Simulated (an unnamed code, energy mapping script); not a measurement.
# CrSBr monolayer: energy mapping under PBE+U with a computed U, part 2 of 3

Aim: the exchange couplings of CrSBr monolayer from the energies of a few collinear orders, and the ordering temperature that they give.

PBE with U on Cr d by linear response, ortho-atomic projectors; plane waves, U on orthogonalised atomic orbitals unless named otherwise, collinear spin, no spin–orbit coupling.

So far. Step 4 (Order 1: parallel, cell A of 12 atoms): The run ends ferromagnetic.

**5. Order 2: compensated +−+−, cell A of 12 atoms**

Level of this step: PBE with U = 3.92 eV on Cr d, ortho-atomic projectors (unnamed code).

This order reverses 2 of the 2 neighbours at 3.54 Å, 2 of the 4 neighbours at 3.60 Å and 2 of the 2 neighbours at 4.75 Å, counted for an average magnetic atom.

The input, input.yaml:

```yaml
crystal:
  lattice:
    - [3.540456, 4.755472, 0.0]
    - [0.0, 9.510944, 0.0]
    - [0.0, 0.0, 20.607928]
  atoms:
    - { symbol: Cr, position: [0.5, 0.75, 0.45061], spin: 3.0 }
    - { symbol: Cr, position: [0.5, 0.25, 0.45061], spin: -3.0 }
    - { symbol: S, position: [0.5, 0.0, 0.471284] }
    - { symbol: S, position: [0.5, 0.5, 0.471284] }
    - { symbol: S, position: [0.0, 0.0, 0.528716] }
    - { symbol: S, position: [0.0, 0.5, 0.528716] }
    - { symbol: Br, position: [0.0, 0.0, 0.363938] }
    - { symbol: Br, position: [0.0, 0.5, 0.363938] }
    - { symbol: Cr, position: [0.0, 0.25, 0.54939], spin: 3.0 }
    - { symbol: Cr, position: [0.0, 0.75, 0.54939], spin: -3.0 }
    - { symbol: Br, position: [0.5, 0.0, 0.636062] }
    - { symbol: Br, position: [0.5, 0.5, 0.636062] }
magnetization:
  spin_polarized: true
kpoints:
  mp_grid: { grid: [7, 7, 1] }
hamiltonian:
  xc: pbe
  hubbard:
    sites:
      - { species: Cr, l: d, u_eff: 3.92 }
      - { site: 0, l: d, u_eff: 3.92, starting_ns: [{ spin: up, occupation_matrix: cr1_major }, { spin: down, occupation_matrix: cr1_minor }] }
      - { site: 1, l: d, u_eff: 3.92, starting_ns: [{ spin: up, occupation_matrix: cr1_minor }, { spin: down, occupation_matrix: cr1_major }] }
      - { site: 8, l: d, u_eff: 3.92, starting_ns: [{ spin: up, occupation_matrix: cr5_major }, { spin: down, occupation_matrix: cr5_minor }] }
      - { site: 9, l: d, u_eff: 3.92, starting_ns: [{ spin: up, occupation_matrix: cr5_minor }, { spin: down, occupation_matrix: cr5_major }] }
    projectors: ortho-atomic
    occupation_matrices:
      cr1_major:
        matrix:
          - [0.864, 0.0, 0.0, -0.211, 0.0]
          - [0.0, 0.544, 0.0, 0.0, 0.0]
          - [0.0, 0.0, 0.982, 0.0, 0.0]
          - [-0.211, 0.0, 0.0, 0.626, 0.0]
          - [0.0, 0.0, 0.0, 0.0, 0.988]
      cr1_minor:
        matrix:
          - [0.099, 0.0, 0.0, 0.076, 0.0]
          - [0.0, 0.248, 0.0, 0.0, 0.0]
          - [0.0, 0.0, 0.058, 0.0, 0.0]
          - [0.076, 0.0, 0.0, 0.196, 0.0]
          - [0.0, 0.0, 0.0, 0.0, 0.058]
      cr5_major:
        matrix:
          - [0.864, 0.0, 0.0, -0.211, 0.0]
          - [0.0, 0.544, 0.0, 0.0, 0.0]
          - [0.0, 0.0, 0.982, 0.0, 0.0]
          - [-0.211, 0.0, 0.0, 0.626, 0.0]
          - [0.0, 0.0, 0.0, 0.0, 0.988]
      cr5_minor:
        matrix:
          - [0.099, 0.0, 0.0, 0.076, 0.0]
          - [0.0, 0.248, 0.0, 0.0, 0.0]
          - [0.0, 0.0, 0.058, 0.0, 0.0]
          - [0.076, 0.0, 0.0, 0.196, 0.0]
          - [0.0, 0.0, 0.0, 0.0, 0.058]
scf:
  occupations: { method: fermi_dirac, width: 0.05 }
output:
  eigenvalues: true
```

Run with:

```bash
dft run input.yaml --threads 4 --pin off --max-ram 8192MiB --backend cpu --events-out ev --progress --plain --runs-dir out
```

Numbers of over 12 decimals in the logs are rounded to 6 here.

The log of the run:

```text
[...]
Crystal: 12 atoms, lattice volume = 693.932 Å³
Basis set: ecut = 420 eV, 13557 PW (Γ)
Bands: 72, of which v1, the nominal top of the filled ones, is band 54 counted from 1 (53 counted from 0)
Symmetry: 4 space group operations
[...]
k-points: 25 of 49
[...]
Starting moments: Σ|m| = 12 μB on 4 of 12 sites
[...]
SCF iter   1: F=—  HF=-28259.221140 eV  |F-HF|=—  |Δ(HF+E_count)|=         —  Δρ=4.05e-2 (↑4.05e-2 ↓4.05e-2)  dr2=4.64e1  dr2_m=2.11e0  M=0.000 μB ∫|m|=12.439 μB  β_m=0.30  ethr=3.10e-3  ⟨swp⟩=8.0  Hψ=8964  notcnv=0  defer=51
[...]
SCF iter  16: F=-28251.855144 eV  HF=-28251.855144 eV  |F-HF|=1.11e-9  |Δ(HF+E_count)|=   5.94e-8  Δρ=1.16e-6 (↑1.16e-6 ↓1.16e-6)  dr2=1.42e-8  dr2_m=4.92e-9  M=0.000 μB ∫|m|=14.548 μB  ethr=9.26e-11  ⟨swp⟩=15.1  Hψ=9321  notcnv=0
SCF 1 converged in 16 iterations: F = -28251.855144 eV  dr2 = 1.42e-8
[...]
SCF converged after 16 iterations
Magnetization: 0.0000 μB (54.0000 up, 54.0000 down)
Absolute magnetization: 14.5352 μB (∫|ρ↑−ρ↓|, with the PAW one-centre terms)
[...]
Per-site moments (μB) at R_I (Å): [(2.925626, 0.986947), (-2.925626, 0.986947), (-4.541266002698774e-17, 0.986947), (-6.907494799955445e-19, 0.986947), (9.12435256068628e-17, 0.986947), (-6.140275677809283e-17, 0.986947), (-8.016927002840793e-17, 1.037334), (1.4817784331222393e-16, 1.037334), (2.925626, 0.986947), (-2.925626, 0.986947), (5.22468243413224e-17, 1.037334), (-7.781880954068827e-17, 1.037334)]
Free energy (F): -28251.855144 eV
[...]
Internal energy: -28251.855144 eV  (E = F + TS)
E sigma→0 (E₀):  -28251.855144 eV
Entropy (-TS):   -0.000000 eV (-0.000 meV/atom)
Fermi energy:    -1.227303 eV
[...]
--- Specified on-site occupations, and those of the state reported ---
  electrons in the specified blocks: 18.6520 specified, 18.6140 found
[...]
--- Band table (eV; the first three rows and the last of 50) ---
  k-point 0 ↑: bands = [... 50 lower, -2.6435, -2.5390, -1.9348, -1.8970, -0.3044, -0.2107, 0.3832, 0.4086, ... 14 higher]
  k-point 1 ↑: bands = [... 50 lower, -2.6773, -2.4254, -2.1235, -2.0692, -0.1946, -0.1353, 0.2702, 0.3146, ... 14 higher]
  k-point 2 ↑: bands = [... 50 lower, -2.7284, -2.5108, -2.2864, -2.2641, -0.1476, 0.0388, 0.0470, 0.1586, ... 14 higher]
  k-point 24 ↓: bands = [... 50 lower, -2.6333, -2.4916, -2.3581, -2.3185, -0.5008, -0.3021, 0.3675, 0.3868, ... 14 higher]
Occupation matrices written to <dir>
```

Wall time 33 s (4 threads of Arm Neoverse V2, shared host); peak memory 3 GiB.

Spin moment in the sphere by atom:

```csv
atom,spin moment in the sphere (μB)
Cr1,2.93
Cr2,-2.93
S3,0.00
S4,0.00
S5,0.00
S6,0.00
Br7,0.00
Br8,0.00
Cr9,2.93
Cr10,-2.93
Br11,0.00
Br12,0.00
```

The run ends antiferromagnetic, 69.89 meV a magnetic atom above the parallel order of its cell.

**6. Order 3: uncompensated +++−, cell A of 12 atoms**

This order reverses 1 of the 2 neighbours at 3.54 Å, 2 of the 4 neighbours at 3.60 Å and 1 of the 2 neighbours at 4.75 Å, counted for an average magnetic atom.

Changes to input.yaml since step 5:

```diff
@@ -7,3 +7,3 @@
     - { symbol: Cr, position: [0.5, 0.75, 0.45061], spin: 3.0 }
-    - { symbol: Cr, position: [0.5, 0.25, 0.45061], spin: -3.0 }
+    - { symbol: Cr, position: [0.5, 0.25, 0.45061], spin: 3.0 }
     - { symbol: S, position: [0.5, 0.0, 0.471284] }
@@ -28,3 +28,3 @@
       - { site: 0, l: d, u_eff: 3.92, starting_ns: [{ spin: up, occupation_matrix: cr1_major }, { spin: down, occupation_matrix: cr1_minor }] }
-      - { site: 1, l: d, u_eff: 3.92, starting_ns: [{ spin: up, occupation_matrix: cr1_minor }, { spin: down, occupation_matrix: cr1_major }] }
+      - { site: 1, l: d, u_eff: 3.92, starting_ns: [{ spin: up, occupation_matrix: cr1_major }, { spin: down, occupation_matrix: cr1_minor }] }
       - { site: 8, l: d, u_eff: 3.92, starting_ns: [{ spin: up, occupation_matrix: cr5_major }, { spin: down, occupation_matrix: cr5_minor }] }
```

The log of the run:

```text
[...]
Crystal: 12 atoms, lattice volume = 693.932 Å³
Basis set: ecut = 420 eV, 13557 PW (Γ)
Bands: 72, of which v1, the nominal top of the filled ones, is band 54 counted from 1 (53 counted from 0)
Symmetry: 4 space group operations
[...]
k-points: 16 of 49
[...]
Starting moments: Σ|m| = 12 μB on 4 of 12 sites
[...]
k-point 1 ↑: bands = [... 50 lower, -3.1894, -2.9251, -2.7077, -2.5745, -2.2990, -2.0726, -2.0339, -0.8014, ... 14 higher]
  k-point 2 ↑: bands = [... 50 lower, -3.0410, -2.8255, -2.6976, -2.6383, -2.5040, -2.2560, -2.1273, -0.5114, ... 14 higher]
  k-point 15 ↓: bands = [... 50 lower, -2.3862, -0.4170, 0.3174, 1.3699, 1.4482, 1.7720, 1.8424, 1.9850, ... 14 higher]
Occupation matrices written to <dir>
[key lines of the parts left out:]
SCF converged after 16 iterations
Magnetization: 6.0000 μB (57.0000 up, 51.0000 down)
Free energy (F): -28251.935916 eV
Fermi energy:    -1.460020 eV
```

Wall time 61 s (4 threads); peak memory 2.4 GiB.

The run ends ferrimagnetic, 49.70 meV a magnetic atom above the parallel order of its cell.

**7. Run 4 (parallel; cell B, 6 atoms)**

The parallel order again, as the reference for this cell.

The input, input.yaml:

```yaml
crystal:
  lattice:
    - [3.540456, 0.0, 0.0]
    - [0.0, 4.755472, 0.0]
    - [0.0, 0.0, 20.607928]
  atoms:
    - { symbol: Cr, position: [0.5, 0.0, 0.45061], spin: 3.0 }
    - { symbol: S, position: [0.5, 0.5, 0.471284] }
    - { symbol: S, position: [0.0, 0.0, 0.528716] }
    - { symbol: Br, position: [0.0, 0.0, 0.363938] }
    - { symbol: Cr, position: [0.0, 0.5, 0.54939], spin: 3.0 }
    - { symbol: Br, position: [0.5, 0.5, 0.636062] }
magnetization:
  spin_polarized: true
kpoints:
  mp_grid: { grid: [7, 6, 1] }
hamiltonian:
  xc: pbe
  hubbard:
    sites:
      - { species: Cr, l: d, u_eff: 3.92 }
      - { site: 0, l: d, u_eff: 3.92, starting_ns: [{ spin: up, occupation_matrix: cr1_major }, { spin: down, occupation_matrix: cr1_minor }] }
      - { site: 4, l: d, u_eff: 3.92, starting_ns: [{ spin: up, occupation_matrix: cr5_major }, { spin: down, occupation_matrix: cr5_minor }] }
    projectors: ortho-atomic
    occupation_matrices:
      cr1_major:
        matrix:
          - [0.864, 0.0, 0.0, -0.211, 0.0]
          - [0.0, 0.544, 0.0, 0.0, 0.0]
          - [0.0, 0.0, 0.982, 0.0, 0.0]
          - [-0.211, 0.0, 0.0, 0.626, 0.0]
          - [0.0, 0.0, 0.0, 0.0, 0.988]
      cr1_minor:
        matrix:
          - [0.099, 0.0, 0.0, 0.076, 0.0]
          - [0.0, 0.248, 0.0, 0.0, 0.0]
          - [0.0, 0.0, 0.058, 0.0, 0.0]
          - [0.076, 0.0, 0.0, 0.196, 0.0]
          - [0.0, 0.0, 0.0, 0.0, 0.058]
      cr5_major:
        matrix:
          - [0.864, 0.0, 0.0, -0.211, 0.0]
          - [0.0, 0.544, 0.0, 0.0, 0.0]
          - [0.0, 0.0, 0.982, 0.0, 0.0]
          - [-0.211, 0.0, 0.0, 0.626, 0.0]
          - [0.0, 0.0, 0.0, 0.0, 0.988]
      cr5_minor:
        matrix:
          - [0.099, 0.0, 0.0, 0.076, 0.0]
          - [0.0, 0.248, 0.0, 0.0, 0.0]
          - [0.0, 0.0, 0.058, 0.0, 0.0]
          - [0.076, 0.0, 0.0, 0.196, 0.0]
          - [0.0, 0.0, 0.0, 0.0, 0.058]
scf:
  occupations: { method: fermi_dirac, width: 0.05 }
output:
  eigenvalues: true
```

The log of the run:

```text
[...]
Crystal: 6 atoms, lattice volume = 346.966 Å³
Basis set: ecut = 420 eV, 6737 PW (Γ)
Bands: 36, of which v1, the nominal top of the filled ones, is band 27 counted from 1 (26 counted from 0)
Symmetry: 8 space group operations
[...]
k-points: 16 of 42
[...]
Starting moments: Σ|m| = 6 μB on 2 of 6 sites
[...]
k-point 1 ↑: bands = [... 23 lower, -3.8047, -3.3499, -3.1515, -2.7227, -2.5351, -2.0976, -1.9621, -0.6818, ... 5 higher]
  k-point 2 ↑: bands = [... 23 lower, -3.9371, -3.0680, -2.9141, -2.8063, -2.8007, -2.1718, -2.1086, 0.1265, ... 5 higher]
  k-point 15 ↓: bands = [... 23 lower, -2.9585, 1.8759, 1.8759, 2.3124, 2.3124, 2.4996, 2.4996, 2.8612, ... 5 higher]
Occupation matrices written to <dir>
[key lines of the parts left out:]
SCF converged after 14 iterations
Magnetization: 6.0000 μB (30.0000 up, 24.0000 down)
Free energy (F): -14126.061896 eV
Fermi energy:    -1.473759 eV
```

Run time: 8 s. Hardware: 4 threads; peak memory 0.94 GiB.

The run ends ferromagnetic. For each magnetic atom its energy differs from the parallel run of the first cell by 2.75 meV, an error that one common reference would have brought in.

**8. Order 5: compensated +−, cell B of 6 atoms**

This order reverses 0 of the 2 neighbours at 3.54 Å, 4 of the 4 neighbours at 3.60 Å and 0 of the 2 neighbours at 4.75 Å, counted for an average magnetic atom.

Changes to input.yaml since step 7:

```diff
@@ -10,3 +10,3 @@
     - { symbol: Br, position: [0.0, 0.0, 0.363938] }
-    - { symbol: Cr, position: [0.0, 0.5, 0.54939], spin: 3.0 }
+    - { symbol: Cr, position: [0.0, 0.5, 0.54939], spin: -3.0 }
     - { symbol: Br, position: [0.5, 0.5, 0.636062] }
@@ -22,3 +22,3 @@
       - { site: 0, l: d, u_eff: 3.92, starting_ns: [{ spin: up, occupation_matrix: cr1_major }, { spin: down, occupation_matrix: cr1_minor }] }
-      - { site: 4, l: d, u_eff: 3.92, starting_ns: [{ spin: up, occupation_matrix: cr5_major }, { spin: down, occupation_matrix: cr5_minor }] }
+      - { site: 4, l: d, u_eff: 3.92, starting_ns: [{ spin: up, occupation_matrix: cr5_minor }, { spin: down, occupation_matrix: cr5_major }] }
     projectors: ortho-atomic
```

The log of the run:

```text
[...]
Crystal: 6 atoms, lattice volume = 346.966 Å³
Basis set: ecut = 420 eV, 6737 PW (Γ)
Bands: 36, of which v1, the nominal top of the filled ones, is band 27 counted from 1 (26 counted from 0)
Symmetry: 4 space group operations
[...]
k-points: 16 of 42
[...]
Starting moments: Σ|m| = 6 μB on 2 of 6 sites
[...]
k-point 1 ↑: bands = [... 23 lower, -2.8882, -2.6094, -2.2848, -1.9685, -0.2744, 0.4805, 1.4818, 1.8443, ... 5 higher]
  k-point 2 ↑: bands = [... 23 lower, -2.9939, -2.8062, -2.2726, -2.1837, 0.3711, 0.5510, 1.4708, 2.1723, ... 5 higher]
  k-point 15 ↓: bands = [... 23 lower, -3.3417, -3.0586, -3.0305, -2.7098, 0.1446, 1.0070, 2.2856, 2.3757, ... 5 higher]
Occupation matrices written to <dir>
[key lines of the parts left out:]
SCF converged after 19 iterations
Magnetization: 0.0000 μB (27.0000 up, 27.0000 down)
Free energy (F): -14125.937852 eV
Fermi energy:    -1.464424 eV
```

Elapsed: 15 s, on 4 threads; peak memory 0.82 GiB; 59 s of CPU time.

The run ends antiferromagnetic, 62.01 meV a magnetic atom above the parallel order of its cell.

**9. Order 6: parallel, cell C of 12 atoms**

A new cell needs its own zero of energy.

Changes to input.yaml since step 8:

```diff
@@ -3,3 +3,3 @@
     - [3.540456, 0.0, 0.0]
-    - [0.0, 4.755472, 0.0]
+    - [0.0, 9.510944, 0.0]
     - [0.0, 0.0, 20.607928]
@@ -7,7 +7,13 @@
     - { symbol: Cr, position: [0.5, 0.0, 0.45061], spin: 3.0 }
-    - { symbol: S, position: [0.5, 0.5, 0.471284] }
+    - { symbol: Cr, position: [0.5, 0.5, 0.45061], spin: 3.0 }
+    - { symbol: S, position: [0.5, 0.25, 0.471284] }
+    - { symbol: S, position: [0.5, 0.75, 0.471284] }
     - { symbol: S, position: [0.0, 0.0, 0.528716] }
+    - { symbol: S, position: [0.0, 0.5, 0.528716] }
     - { symbol: Br, position: [0.0, 0.0, 0.363938] }
-    - { symbol: Cr, position: [0.0, 0.5, 0.54939], spin: -3.0 }
-    - { symbol: Br, position: [0.5, 0.5, 0.636062] }
+    - { symbol: Br, position: [0.0, 0.5, 0.363938] }
+    - { symbol: Cr, position: [0.0, 0.25, 0.54939], spin: 3.0 }
+    - { symbol: Cr, position: [0.0, 0.75, 0.54939], spin: 3.0 }
+    - { symbol: Br, position: [0.5, 0.25, 0.636062] }
+    - { symbol: Br, position: [0.5, 0.75, 0.636062] }
 magnetization:
@@ -15,3 +21,3 @@
 kpoints:
-  mp_grid: { grid: [7, 6, 1] }
+  mp_grid: { grid: [7, 3, 1] }
 hamiltonian:
@@ -22,3 +28,5 @@
       - { site: 0, l: d, u_eff: 3.92, starting_ns: [{ spin: up, occupation_matrix: cr1_major }, { spin: down, occupation_matrix: cr1_minor }] }
-      - { site: 4, l: d, u_eff: 3.92, starting_ns: [{ spin: up, occupation_matrix: cr5_minor }, { spin: down, occupation_matrix: cr5_major }] }
+      - { site: 1, l: d, u_eff: 3.92, starting_ns: [{ spin: up, occupation_matrix: cr1_major }, { spin: down, occupation_matrix: cr1_minor }] }
+      - { site: 8, l: d, u_eff: 3.92, starting_ns: [{ spin: up, occupation_matrix: cr5_major }, { spin: down, occupation_matrix: cr5_minor }] }
+      - { site: 9, l: d, u_eff: 3.92, starting_ns: [{ spin: up, occupation_matrix: cr5_major }, { spin: down, occupation_matrix: cr5_minor }] }
     projectors: ortho-atomic
```

The log of the run:

```text
[...]
Crystal: 12 atoms, lattice volume = 693.932 Å³
Basis set: ecut = 420 eV, 13485 PW (Γ)
Bands: 72, of which v1, the nominal top of the filled ones, is band 54 counted from 1 (53 counted from 0)
Symmetry: 16 space group operations
[...]
k-points: 8 of 21
[...]
Starting moments: Σ|m| = 12 μB on 4 of 12 sites
[...]
k-point 1 ↑: bands = [... 50 lower, -3.0679, -2.9140, -2.8063, -2.8006, -2.7226, -2.5350, -2.1718, -2.1085, ... 14 higher]
  k-point 2 ↑: bands = [... 50 lower, -3.0085, -3.0085, -2.6812, -2.6812, -2.4412, -2.3893, -2.3893, -2.2540, ... 14 higher]
  k-point 7 ↓: bands = [... 50 lower, 1.5599, 1.5859, 2.0685, 2.1015, 2.2774, 2.2993, 2.3342, 2.3589, ... 14 higher]
Occupation matrices written to <dir>
[key lines of the parts left out:]
SCF converged after 15 iterations
Magnetization: 12.0000 μB (60.0000 up, 48.0000 down)
Free energy (F): -28252.123792 eV
Fermi energy:    -1.473675 eV
```

Elapsed: 17 s, on 4 threads; peak memory 1.9 GiB; 65 s of CPU time.

The run ends ferromagnetic. For each magnetic atom its energy differs from the parallel run of the first cell by 2.75 meV, an error that one common reference would have brought in.

**10. Order 7: compensated +−+−, cell C of 12 atoms**

This order reverses 0 of the 2 neighbours at 3.54 Å, 2 of the 4 neighbours at 3.60 Å and 2 of the 2 neighbours at 4.75 Å, counted for an average magnetic atom.

Changes to input.yaml since step 9:

```diff
@@ -7,3 +7,3 @@
     - { symbol: Cr, position: [0.5, 0.0, 0.45061], spin: 3.0 }
-    - { symbol: Cr, position: [0.5, 0.5, 0.45061], spin: 3.0 }
+    - { symbol: Cr, position: [0.5, 0.5, 0.45061], spin: -3.0 }
     - { symbol: S, position: [0.5, 0.25, 0.471284] }
@@ -15,3 +15,3 @@
     - { symbol: Cr, position: [0.0, 0.25, 0.54939], spin: 3.0 }
-    - { symbol: Cr, position: [0.0, 0.75, 0.54939], spin: 3.0 }
+    - { symbol: Cr, position: [0.0, 0.75, 0.54939], spin: -3.0 }
     - { symbol: Br, position: [0.5, 0.25, 0.636062] }
@@ -28,5 +28,5 @@
       - { site: 0, l: d, u_eff: 3.92, starting_ns: [{ spin: up, occupation_matrix: cr1_major }, { spin: down, occupation_matrix: cr1_minor }] }
-      - { site: 1, l: d, u_eff: 3.92, starting_ns: [{ spin: up, occupation_matrix: cr1_major }, { spin: down, occupation_matrix: cr1_minor }] }
+      - { site: 1, l: d, u_eff: 3.92, starting_ns: [{ spin: up, occupation_matrix: cr1_minor }, { spin: down, occupation_matrix: cr1_major }] }
       - { site: 8, l: d, u_eff: 3.92, starting_ns: [{ spin: up, occupation_matrix: cr5_major }, { spin: down, occupation_matrix: cr5_minor }] }
-      - { site: 9, l: d, u_eff: 3.92, starting_ns: [{ spin: up, occupation_matrix: cr5_major }, { spin: down, occupation_matrix: cr5_minor }] }
+      - { site: 9, l: d, u_eff: 3.92, starting_ns: [{ spin: up, occupation_matrix: cr5_minor }, { spin: down, occupation_matrix: cr5_major }] }
     projectors: ortho-atomic
```

The log of the run:

```text
[...]
Crystal: 12 atoms, lattice volume = 693.932 Å³
Basis set: ecut = 420 eV, 13485 PW (Γ)
Bands: 72, of which v1, the nominal top of the filled ones, is band 54 counted from 1 (53 counted from 0)
Symmetry: 4 space group operations
[...]
k-points: 8 of 21
[...]
Starting moments: Σ|m| = 12 μB on 4 of 12 sites
[...]
k-point 1 ↑: bands = [... 50 lower, -2.3352, -2.3109, -2.2185, -1.9974, -0.3971, 0.2964, 0.4272, 0.4720, ... 14 higher]
  k-point 2 ↑: bands = [... 50 lower, -2.4464, -2.3111, -2.3055, -2.0087, -0.2630, -0.1961, -0.0257, 0.1046, ... 14 higher]
  k-point 7 ↓: bands = [... 50 lower, -2.9822, -2.8839, -2.5931, -2.4893, -0.2458, -0.1294, 0.2279, 0.2491, ... 14 higher]
Occupation matrices written to <dir>
[key lines of the parts left out:]
SCF converged after 15 iterations
Magnetization: 0.0000 μB (54.0000 up, 54.0000 down)
Free energy (F): -28251.975023 eV
Fermi energy:    -1.172763 eV
```

Wall time 9.4 s (4 threads); peak memory 1.9 GiB.

The run ends antiferromagnetic, 37.17 meV a magnetic atom above the parallel order of its cell.

(Continued in part 3 of 3.)

[Logs and program files are shortened in this print: banners, set-up blocks, solver, clock and traceback lines can be left out without a mark of their own.]

[Logs are printed without paths, hosts, clocks, repeated set-up lines and the standing remarks that a program may print on its own settings, such as how far it seeks lower states.]

[Hosts, paths, dates, database ids (printed as entryN), source tags and the programs' standing remarks are cut or masked in the printed files.]

[Where a cell is said to come from a database of computed structures, the database is the Materials Project.]
